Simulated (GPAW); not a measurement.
# Ba3SnS (model structure): what the settings do to the optical spectrum, part 2 of 2

How far do the settings move the optical read-outs of Ba3SnS (model structure)? The structure is a model built here, which may or may not match a known phase. It was built so: All O replaced by S and Pb replaced by Sn in the Pm-3m structure of Ba3PbO. The cell given below was relaxed beforehand with the unnamed code.

GPAW 26.7.0; DFT, revPBE, plane-wave PAW (GPAW data sets), scalar-relativistic, RPA, optical limit.

So far. Step 4 (Dielectric function, RPA): The most distinct maxima of the Im ε, E ∥ x lie at 1.73 and 6.60 eV, the highest at 1.73 eV.  Step 5 (ALDA kernel): The most distinct maxima of the Im ε (base run) lie at 1.73 and 6.60 eV, the highest at 1.73 eV. 

## Step 7: Carrier damping, 0.4 eV (continued)

The runs together. Im ε against photon energy; read off at these points:

```csv
photon energy (eV),base run,"carrier damping, 0.4 eV"
0.500,23.2,-
0.750,16.4,-
1.000,13.3,-
1.250,10.8,11.3
1.500,10.0,10.3
1.750,11.4,11.6
2.000,10.5,10.7
2.250,9.13,9.23
2.500,8.05,8.13
2.750,6.83,6.88
3.000,5.33,5.37
3.250,4.75,4.78
3.500,4.43,4.45
3.750,4.25,4.27
4.000,4.16,4.18
4.250,3.69,3.71
4.500,3.35,3.36
4.750,2.93,2.94
5.000,2.22,2.23
5.250,1.78,1.79
5.500,1.56,1.57
5.750,1.38,1.38
6.000,1.57,1.57
6.250,1.91,1.92
6.500,2.88,2.88
6.602,3.02,3.02
6.750,2.66,2.66
7.000,2.27,2.27
7.250,2.11,2.11
7.500,2.36,2.37
```

The most distinct maxima of the Im ε (base run) lie at 1.73 and 6.60 eV, the highest at 1.73 eV. 

## Step 8: Coarser mesh, 4×4×4

A change of the response mesh tests the sum over the zone.

This step: DFT, revPBE, plane-wave PAW (GPAW data sets), scalar-relativistic, bands at fixed density (GPAW 26.7.0).

File nscf.py:

```python
from ase.dft.bandgap import bandgap
from gpaw import GPAW, FermiDirac

calc = GPAW('gs.gpw').fixed_density(kpts={'size': (4, 4, 4), 'gamma': True}, nbands=55, convergence={'bands': 49},
                                    occupations=FermiDirac(0.05), txt='nscf.txt')
print('gap (eV)', bandgap(calc, output=None)[0])
print('direct gap (eV)', bandgap(calc, direct=True, output=None)[0])
calc.write('full.gpw', mode='all')
```

Started as:

```console
$ OMP_NUM_THREADS=1 python nscf.py
```

Numbers of over 12 decimals in the logs are rounded to 6 here.

Log:

```text
Diagonalizing LCAO Hamiltonian
Converting LCAO to pw mode
convergence criteria:
- Maximum integral of absolute [eigenst]ate change: 4e-08 eV^2 / valence electron
maximum number of iterations: 150

SCF iterations
|iter     |      energy | eigst |  dens |
|iter:   1||             | +2.95 |       |
|iter:   2||             | +1.76 |       |
|iter:   3||             | +0.97 |       |
[...]
|iter:  13||             | -6.38 |       |
|iter:  14||             | -6.97 |       |
|iter:  15||             | -7.40c|       |
SCF steps: 15
  __  _  _
 | _ |_)|_||  |
 |__||  | ||/\| - 26.7.0

Versions:
  Python: 3.12.14
  ASE:    3.29.0
  Numpy:  2.5.5
  Scipy:  1.18.1
  Libxc:  7.0.0

Input parameters:
  mode=PW(ecut=400.0),
  convergence={'bands': 49},
  gpts=array([28, 28, 28]),
  kpts=MonkhorstPack(size=(4, 4, 4), gamma=True),
  maxiter=150,
  nbands=55,
  occupations=Occupations(name='fermi-dirac', width=0.05, fixmagmom=False),
  parallel={},
  xc=XC(name='revPBE')

--- standard output ---
gap (eV) 0.0
direct gap (eV) 0.0
```

It took 43 s on 1 thread of Arm Neoverse V2, shared host; peak memory 0.23 GiB.

## Step 9: Dielectric function on the coarser mesh, 4×4×4

The spectrum is a sum over the zone, so the mesh is the first thing to converge.

This step: DFT, revPBE, plane-wave PAW (GPAW data sets), scalar-relativistic, RPA, optical limit (GPAW 26.7.0).

File df.py:

```python
from gpaw.response.df import DielectricFunction

df = DielectricFunction('full.gpw', frequencies={'type': 'nonlinear', 'domega0': 0.03, 'omega2': 8},
                        ecut=50,
                        eta=0.2,
                        nbands=49,
                        rate=0.1,
                        txt='df.txt')
for direction in ['x']:
    df.get_dielectric_function(xc='RPA', direction=direction, filename=f'df_{direction}.csv')
```

Started as:

```console
$ OMP_NUM_THREADS=1 python df.py
```

Log:

```text
Using integrator: PointIntegrator
NonLinearFrequencyDescriptor(from 0.000 to 38.041 eV, 428 points)
Nonperiodic BCs:  [False False False]
Using integrator: PointIntegrator
NonLinearFrequencyDescriptor(from 0.000 to 38.041 eV, 428 points)
Nonperiodic BCs:  [False False False]
Using integrator: PointIntegrator

Calculating chi0 body with:
    Ground state adapter containing:
    Number of spins: 1
    Number of kpoints: 64
    Number of irreducible kpoints: 10
    Number of completely occupied states: 22
    Number of partially occupied states: 31

[...]
Integral kind: spectral function wings

Calculating drude chi0 with:
    Number of frequency points:428
    Plasma frequency decay rate: 0.1 eV

    Ground state adapter containing:
    Number of spins: 1
    Number of kpoints: 64
    Number of irreducible kpoints: 10
    Number of completely occupied states: 22
    Number of partially occupied states: 31

Symmetries of q_c:
    Direct symmetries (Uq -> q): 48
    Indirect symmetries (TUq -> q): 0
In total 48 allowed symmetries.

10 groups of equivalent kpoints. 84.375% reduction.

Integral kind: intraband
Plasma frequency:
[[0.41-0.j 0.  +0.j 0.  +0.j]
 [0.  +0.j 0.41-0.j 0.  +0.j]
 [0.  +0.j 0.  +0.j 0.41-0.j]]
```

It took 15 s on 1 thread; peak memory 0.95 GiB.

The sum runs over mesh points 0.26 Å⁻¹ apart with no interpolation, so peaks are partly noise of the mesh, and the Drude plasma energy, a sum over the Fermi surface, isn't converged.

The runs together. Im ε against photon energy; read off at these points:

```csv
photon energy (eV),base run,"dielectric function on the coarser mesh, 4×4×4"
0.40,27.7,39.3
0.60,20.4,18.3
0.80,15.7,17.1
1.00,13.3,16.0
1.20,11.2,12.5
1.40,9.83,12.2
1.60,10.9,10.4
1.73,11.4,10.7
1.80,11.3,11.3
2.00,10.5,11.4
2.20,9.41,9.62
2.40,8.41,8.01
2.60,7.74,7.33
2.80,6.45,7.20
3.00,5.33,6.22
3.20,4.83,4.59
3.40,4.51,4.08
3.60,4.33,4.06
3.80,4.26,4.00
4.00,4.16,3.86
4.20,3.79,3.96
4.40,3.46,3.91
4.60,3.26,3.49
4.80,2.76,2.90
5.00,2.22,2.25
5.20,1.86,1.66
5.40,1.65,1.51
5.60,1.45,1.45
5.80,1.39,1.49
6.00,1.57,1.70
6.20,1.83,2.21
6.40,2.45,2.92
6.60,3.02,4.19
6.80,2.54,3.47
7.00,2.27,2.32
7.20,2.10,1.77
7.40,2.24,1.58
7.60,2.51,1.44
```

## Step 10: Outcome

In words: The carriers' damping of 0.1 eV is typed, not computed; it shapes the response at the lowest energies. Spin-orbit coupling is left out although heavy atoms are present. The curves end at 8 eV, about where the summed bands run out. GPAW's carrier term has the form −ωp²/(ω + i·rate)², which damps like twice the rate and fails at low energy, so the curves leave the lowest energies out. In the base run the sum runs over mesh points 0.17 Å⁻¹ apart with no interpolation, so peaks are partly noise of the mesh, and the Drude plasma energy, a sum over the Fermi surface, isn't converged.

[Machine, clock and banner lines and Python warnings are left out of the logs.]

[Logs are printed without paths, hosts, clocks, repeated set-up lines and the standing remarks that a program may print on its own settings, such as how far it seeks lower states.]

[Hosts, paths, dates, database ids (printed as entryN), source tags and the programs' standing remarks are cut or masked in the printed files.]
